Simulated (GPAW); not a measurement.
**Optical spectrum of BaCd2N2 (model structure), level by level**

Aim: to see which settings the spectrum of BaCd2N2 (model structure) depends on, and what each costs. The structure is a model built here, which may or may not match a known phase. It was built so: All P replaced by N and Zn replaced by Cd in the I4/mmm structure of BaZn2P2. The cell given below was relaxed beforehand with the unnamed code.

Method: DFT, PBE, plane-wave PAW (GPAW data sets), scalar-relativistic, RPA, optical limit, in GPAW 26.7.0.

## (1) The starting structure

It takes space group I4/mmm (No. 139, tetragonal). Conventional cell: a = 3.925 Å, b = 3.925 Å, c = 12.189 Å, α = 90.00°, β = 90.00°, γ = 90.00°. Nearest to Ba lie 8 N at 3.22 Å. Cd has 4 N at 2.42 Å nearest. N has 4 Cd at 2.42 Å and 4 Ba at 3.22 Å nearest. All P replaced by N and Zn replaced by Cd in the I4/mmm structure of BaZn2P2. Farther neighbours and most contacts between anions are not listed.

As a file:

```cif
data_structure
_symmetry_space_group_name_H-M 'I4/mmm'
_symmetry_Int_Tables_number 139
_cell_length_a 3.9248
_cell_length_b 3.9248
_cell_length_c 12.1887
_cell_angle_alpha 90.000
_cell_angle_beta 90.000
_cell_angle_gamma 90.000
_cell_volume 187.75
loop_
_atom_site_label
_atom_site_type_symbol
_atom_site_symmetry_multiplicity
_atom_site_Wyckoff_symbol
_atom_site_fract_x
_atom_site_fract_y
_atom_site_fract_z
_atom_site_occupancy
Ba1 Ba 2 a 0.00000 0.00000 0.00000 1
Cd1 Cd 4 d 0.50000 0.00000 0.25000 1
N1 N 4 e 0.50000 0.50000 0.13438 1
```

## (2) Ground state

The self-consistent density comes first; it also tells whether there is a gap, which decides the occupations and the need for a Drude term.

This step: DFT, PBE, plane-wave PAW (GPAW data sets), scalar-relativistic, ground state (GPAW 26.7.0).

The input, gs.py:

```python
from ase import Atoms
from ase.dft.bandgap import bandgap
from gpaw import GPAW, PW, FermiDirac

atoms = Atoms(['Ba', 'Cd', 'Cd', 'N', 'N'],
              cell=[[-1.96239803, 1.96239803, 6.09432827],
                    [1.96239803, -1.96239803, 6.09432827],
                    [1.96239803, 1.96239803, -6.09432827]],
              scaled_positions=[[0.00000000, 0.00000000, 0.00000000],
                                [0.25000000, 0.75000000, 0.50000000],
                                [0.75000000, 0.25000000, 0.50000000],
                                [0.63437911, 0.63437911, 1.00000000],
                                [0.36562089, 0.36562089, 1.00000000]],
              pbc=[True, True, True])
atoms.calc = GPAW(mode=PW(400), xc='PBE', kpts={'size': (8, 8, 8), 'gamma': True},
                  occupations=FermiDirac(0.05), maxiter=150, txt='gs.txt')
print('energy (eV)', atoms.get_potential_energy())
print('Fermi level (eV)', atoms.calc.get_fermi_level())
print('valence electrons', atoms.calc.get_number_of_electrons())
print('gap (eV)', bandgap(atoms.calc, output=None)[0])
print('direct gap (eV)', bandgap(atoms.calc, direct=True, output=None)[0])
atoms.calc.write('gs.gpw')
```

Command:

```console
$ OMP_NUM_THREADS=1 python gs.py
```

Numbers of over 12 decimals in the logs are rounded to 6 here.

Log:

```text
__  _  _
 | _ |_)|_||  |
 |__||  | ||/\| - 26.7.0

Versions:
  Python: 3.12.14
  ASE:    3.29.0
  Numpy:  2.5.5
  Scipy:  1.18.1
  Libxc:  7.0.0

Input parameters:
  mode=PW(ecut=400.0),
  kpts=MonkhorstPack(size=(8, 8, 8), gamma=True),
  maxiter=150,
  occupations=Occupations(name='fermi-dirac', width=0.05, fixmagmom=False),
  xc=XC(name='PBE')

Diagonalizing LCAO Hamiltonian
Converting LCAO to pw mode

         Cd
[...]
| band index |      eig [eV] | occ [0-2] |
|          0 |       -20.095 |     2.000 |
|        ... |               |           |
|         15 |         1.044 |     2.000 |
|         16 |         3.310 |     2.000 |
[...]
|         29 |        14.430 |     0.000 |
|         30 |        14.430 |     0.000 |

No gap
No difference between direct/indirect transitions

--- standard output ---
energy (eV) -15.572681
Fermi level (eV) 7.889138
valence electrons 44.0
gap (eV) 0.0
direct gap (eV) 0.0
[key lines of the parts left out:]
Converged in 10 steps
Free energy:     -15.573061
dipole moment: (-21.735489, -21.735489, -6.227776)  # |e|*Ang
```

Wall time 85 s (1 thread of Arm Neoverse V2, shared host); peak memory 0.25 GiB.

Read-outs, printed or worked out from the files:

| Property | Result |
| --- | --- |
| energy | -15.57 eV |
| Fermi energy | 7.889 eV |
| electrons | 44 |

There are states at the Fermi level within the smearing, so the occupations stay smeared and the carriers get a Drude term.

## (3) Bands for the response

The response needs many more empty bands than the density does.

This step: DFT, PBE, plane-wave PAW (GPAW data sets), scalar-relativistic, bands at fixed density (GPAW 26.7.0).

The input, nscf.py:

```python
from ase.dft.bandgap import bandgap
from gpaw import GPAW, FermiDirac

calc = GPAW('gs.gpw').fixed_density(kpts={'size': (12, 12, 12), 'gamma': True}, nbands=52, convergence={'bands': 46},
                                    occupations=FermiDirac(0.05), txt='nscf.txt')
print('gap (eV)', bandgap(calc, output=None)[0])
print('direct gap (eV)', bandgap(calc, direct=True, output=None)[0])
calc.write('full.gpw', mode='all')
```

Command:

```console
$ OMP_NUM_THREADS=1 python nscf.py
```

Log:

```text
Diagonalizing LCAO Hamiltonian
Converting LCAO to pw mode
convergence criteria:
- Maximum integral of absolute [eigenst]ate change: 4e-08 eV^2 / valence electron
maximum number of iterations: 150

SCF iterations
|iter     |      energy | eigst |  dens |
|iter:   1||             | +2.93 |       |
|iter:   2||             | +1.82 |       |
|iter:   3||             | +0.91 |       |
[...]
|iter:  11||             | -6.35 |       |
|iter:  12||             | -7.18 |       |
|iter:  13||             | -7.66c|       |
SCF steps: 13
  __  _  _
 | _ |_)|_||  |
 |__||  | ||/\| - 26.7.0

Versions:
  Python: 3.12.14
  ASE:    3.29.0
  Numpy:  2.5.5
  Scipy:  1.18.1
  Libxc:  7.0.0

Input parameters:
  mode=PW(ecut=400.0),
  convergence={'bands': 46},
  gpts=array([32, 32, 32]),
  kpts=MonkhorstPack(size=(12, 12, 12), gamma=True),
  maxiter=150,
  nbands=52,
  occupations=Occupations(name='fermi-dirac', width=0.05, fixmagmom=False),
  parallel={},
  xc=XC(name='PBE')

--- standard output ---
gap (eV) 0.0
direct gap (eV) 0.0
```

It took 7.3 min on 1 thread; peak memory 0.52 GiB.

## (4) Dielectric function, RPA

Transitions between filled and empty bands, summed over the zone, give the optical response, so mesh, band count and broadening shape it.

The induced potential is part of this response.

This step: DFT, PBE, plane-wave PAW (GPAW data sets), scalar-relativistic, RPA, optical limit (GPAW 26.7.0).

The input, df.py:

```python
from gpaw.response.df import DielectricFunction

df = DielectricFunction('full.gpw', frequencies={'type': 'nonlinear', 'domega0': 0.03, 'omega2': 8},
                        ecut=30,
                        eta=0.15,
                        nbands=46,
                        rate=0.1,
                        txt='df.txt')
for direction in ['x', 'z']:
    df.get_dielectric_function(xc='RPA', direction=direction, filename=f'df_{direction}.csv')
```

Command:

```console
$ OMP_NUM_THREADS=1 python df.py
```

Log:

```text
Using integrator: PointIntegrator
NonLinearFrequencyDescriptor(from 0.000 to 46.898 eV, 457 points)
Nonperiodic BCs:  [False False False]
Using integrator: PointIntegrator
NonLinearFrequencyDescriptor(from 0.000 to 46.898 eV, 457 points)
Nonperiodic BCs:  [False False False]
Using integrator: PointIntegrator

Calculating chi0 body with:
    Ground state adapter containing:
    Number of spins: 1
    Number of kpoints: 1728
    Number of irreducible kpoints: 163
    Number of completely occupied states: 19
    Number of partially occupied states: 23

[...]
Integral kind: spectral function wings

Calculating drude chi0 with:
    Number of frequency points:457
    Plasma frequency decay rate: 0.1 eV

    Ground state adapter containing:
    Number of spins: 1
    Number of kpoints: 1728
    Number of irreducible kpoints: 163
    Number of completely occupied states: 19
    Number of partially occupied states: 23

Symmetries of q_c:
    Direct symmetries (Uq -> q): 16
    Indirect symmetries (TUq -> q): 0
In total 16 allowed symmetries.

163 groups of equivalent kpoints. 90.567130% reduction.

Integral kind: intraband
Plasma frequency:
[[0.34+0.j 0.  -0.j 0.  +0.j]
 [0.  -0.j 0.34+0.j 0.  -0.j]
 [0.  +0.j 0.  -0.j 0.74+0.j]]
```

Run time: 1.9 min. Hardware: 1 thread; peak memory 0.38 GiB.

Sum at mesh points, not converged in k. Table of Im ε by photon energy; read off at these points:

```
photon energy (eV)  E ∥ x  E ∥ z
              0.50   4.31   5.23
              1.00   4.62   4.29
              1.50   7.98   4.31
              1.70   10.6   5.12
              2.00   7.84   6.02
              2.50   5.44   6.86
              3.00   6.42   6.67
              3.50   7.20   8.17
              3.68   7.58   8.78
              3.72   7.63   8.67
              4.00   7.21   6.44
              4.50   5.68   2.80
              5.00   4.85   2.22
              5.50   5.81   2.76
              6.00   6.51   4.41
              6.12   6.87   4.75
              6.50   5.64   5.39
              6.76   5.19   6.21
              7.00   4.83   5.43
              7.50   4.01   3.44
              8.00   3.33   2.92
              8.50   2.97   2.27
              9.00   2.62   1.95
              9.50   2.36   1.89
             10.00   2.07   2.21
             10.50   1.71   2.90
             11.00   1.38   2.70
             11.50   1.20   2.06
             12.00   1.03   1.74
             12.50   1.06   1.79
             13.00  0.980   1.75
             13.50  0.962   1.38
             14.00  0.988   1.29
             14.50   1.04   1.19
             15.00   1.07   1.20
             15.50  0.964   1.08
             16.00  0.942   1.07
             16.50  0.966   1.11
```

## (5) Fewer bands

Against step 4, at the same geometry, the band count changes.

How many empty bands does the window need?

df.py, as its differences from that of step 4:

```diff
@@ -5,6 +5,6 @@
                         eta=0.15,
-                        nbands=46,
+                        nbands=30,
                         rate=0.1,
                         txt='df.txt')
-for direction in ['x', 'z']:
+for direction in ['x']:
     df.get_dielectric_function(xc='RPA', direction=direction, filename=f'df_{direction}.csv')
```

Command:

```console
$ OMP_NUM_THREADS=1 python df.py
```

Log:

```text
Using integrator: PointIntegrator
NonLinearFrequencyDescriptor(from 0.000 to 36.000 eV, 420 points)
Nonperiodic BCs:  [False False False]
Using integrator: PointIntegrator
NonLinearFrequencyDescriptor(from 0.000 to 36.000 eV, 420 points)
Nonperiodic BCs:  [False False False]
Using integrator: PointIntegrator

Calculating chi0 body with:
    Ground state adapter containing:
    Number of spins: 1
    Number of kpoints: 1728
    Number of irreducible kpoints: 163
    Number of completely occupied states: 19
    Number of partially occupied states: 23

[...]
Integral kind: spectral function wings

Calculating drude chi0 with:
    Number of frequency points:420
    Plasma frequency decay rate: 0.1 eV

    Ground state adapter containing:
    Number of spins: 1
    Number of kpoints: 1728
    Number of irreducible kpoints: 163
    Number of completely occupied states: 19
    Number of partially occupied states: 23

Symmetries of q_c:
    Direct symmetries (Uq -> q): 16
    Indirect symmetries (TUq -> q): 0
In total 16 allowed symmetries.

163 groups of equivalent kpoints. 90.567130% reduction.

Integral kind: intraband
Plasma frequency:
[[0.34+0.j 0.  -0.j 0.  +0.j]
 [0.  -0.j 0.34+0.j 0.  -0.j]
 [0.  +0.j 0.  -0.j 0.74+0.j]]
```

Elapsed: 65 s, on 1 thread; peak memory 0.37 GiB.

The runs together. The Im ε by photon energy; read off at these points:

```csv
photon energy (eV),base run,fewer bands
0.50,4.31,4.30
1.00,4.62,4.60
1.50,7.98,7.94
1.70,10.6,10.5
2.00,7.84,7.84
2.50,5.44,5.44
3.00,6.42,6.42
3.50,7.20,7.24
3.72,7.63,7.71
4.00,7.21,7.32
4.50,5.68,5.81
5.00,4.85,4.96
5.50,5.81,6.03
6.00,6.51,6.90
6.12,6.87,-
6.50,5.64,-
7.00,4.83,-
7.50,4.01,-
8.00,3.33,-
8.50,2.97,-
9.00,2.62,-
9.50,2.36,-
10.00,2.07,-
10.50,1.71,-
11.00,1.38,-
11.50,1.20,-
12.00,1.03,-
12.50,1.06,-
13.00,0.980,-
13.50,0.962,-
14.00,0.988,-
14.50,1.04,-
15.00,1.07,-
15.50,0.964,-
16.00,0.942,-
16.50,0.966,-
```

## (6) ALDA kernel

ALDA on top of RPA lets exchange and correlation respond too.

This step: DFT, PBE, plane-wave PAW (GPAW data sets), scalar-relativistic, linear-response TDDFT with the ALDA kernel, optical limit (GPAW 26.7.0).

The input, df.py:

```python
from gpaw.response.df import DielectricFunction

df = DielectricFunction('full.gpw', frequencies={'type': 'nonlinear', 'domega0': 0.03, 'omega2': 8},
                        ecut=30,
                        eta=0.15,
                        nbands=46,
                        rate=0.1,
                        txt='df.txt')
for direction in ['x']:
    df.get_dielectric_function(xc='ALDA', direction=direction, filename=f'df_{direction}.csv')
```

Command:

```console
$ OMP_NUM_THREADS=1 python df.py
```

Log:

```text
Using integrator: PointIntegrator
NonLinearFrequencyDescriptor(from 0.000 to 46.898 eV, 457 points)
Nonperiodic BCs:  [False False False]
Using integrator: PointIntegrator
NonLinearFrequencyDescriptor(from 0.000 to 46.898 eV, 457 points)
Nonperiodic BCs:  [False False False]
Using integrator: PointIntegrator

Calculating chi0 body with:
    Ground state adapter containing:
    Number of spins: 1
    Number of kpoints: 1728
    Number of irreducible kpoints: 163
    Number of completely occupied states: 19
    Number of partially occupied states: 23

[...]
Integral kind: spectral function wings

Calculating drude chi0 with:
    Number of frequency points:457
    Plasma frequency decay rate: 0.1 eV

    Ground state adapter containing:
    Number of spins: 1
    Number of kpoints: 1728
    Number of irreducible kpoints: 163
    Number of completely occupied states: 19
    Number of partially occupied states: 23

Symmetries of q_c:
    Direct symmetries (Uq -> q): 16
    Indirect symmetries (TUq -> q): 0
In total 16 allowed symmetries.

163 groups of equivalent kpoints. 90.567130% reduction.

Integral kind: intraband
Plasma frequency:
[[0.34+0.j 0.  -0.j 0.  +0.j]
 [0.  -0.j 0.34+0.j 0.  -0.j]
 [0.  +0.j 0.  -0.j 0.74+0.j]]
```

Wall time 1.9 min (1 thread); peak memory 0.65 GiB.

The runs together. Im ε against photon energy; read off at these points:

| photon energy (eV) | base run | ALDA kernel |
| --- | --- | --- |
| 0.50 | 4.31 | 4.37 |
| 1.00 | 4.62 | 4.77 |
| 1.50 | 7.98 | 8.36 |
| 1.70 | 10.6 | 11.0 |
| 2.00 | 7.84 | 8.08 |
| 2.50 | 5.44 | 5.61 |
| 3.00 | 6.42 | 6.63 |
| 3.50 | 7.20 | 7.40 |
| 3.72 | 7.63 | 7.84 |
| 4.00 | 7.21 | 7.39 |
| 4.50 | 5.68 | 5.86 |
| 5.00 | 4.85 | 5.09 |
| 5.50 | 5.81 | 6.05 |
| 6.00 | 6.51 | 6.77 |
| 6.12 | 6.87 | 7.07 |
| 6.50 | 5.64 | 5.68 |
| 7.00 | 4.83 | 4.85 |
| 7.50 | 4.01 | 4.01 |
| 8.00 | 3.33 | 3.36 |
| 8.50 | 2.97 | 3.03 |
| 9.00 | 2.62 | 2.65 |
| 9.50 | 2.36 | 2.39 |
| 10.00 | 2.07 | 2.07 |
| 10.50 | 1.71 | 1.71 |
| 11.00 | 1.38 | 1.38 |
| 11.50 | 1.20 | 1.20 |
| 12.00 | 1.03 | 1.04 |
| 12.50 | 1.06 | 1.08 |
| 13.00 | 0.980 | 0.995 |
| 13.50 | 0.962 | 0.987 |
| 14.00 | 0.988 | 1.06 |
| 14.50 | 1.04 | 1.14 |
| 15.00 | 1.07 | 1.16 |
| 15.50 | 0.964 | 1.06 |
| 16.00 | 0.942 | 1.03 |
| 16.50 | 0.966 | 1.07 |

The most distinct maxima of the Im ε (base run) lie at 1.70, 3.72 and 6.12 eV, the highest at 1.70 eV.

## (7) Outcome

What this shows: The carriers' damping of 0.1 eV is typed, not computed; it shapes the response at the lowest energies. Spin-orbit coupling is left out although heavy atoms are present. The curves end at 17 eV, about where the summed bands run out. In this version of GPAW the matrix elements of the optical limit are incomplete, which can lower ε − 1 by up to a tenth where first-row anions or d states rule, and shift it by more in d metals. GPAW's carrier term has the form −ωp²/(ω + i·rate)², which damps like twice the rate and fails at low energy, so the curves leave the lowest energies out. In the base run the sum runs over mesh points 0.19 Å⁻¹ apart with no interpolation, so peaks are partly noise of the mesh, and the Drude plasma energy, a sum over the Fermi surface, isn't converged.

[Machine, clock and banner lines and Python warnings are left out of the logs.]

[Logs are printed without paths, hosts, clocks, repeated set-up lines and the standing remarks that a program may print on its own settings, such as how far it seeks lower states.]

[Hosts, paths, dates, database ids (printed as entryN), source tags and the programs' standing remarks are cut or masked in the printed files.]
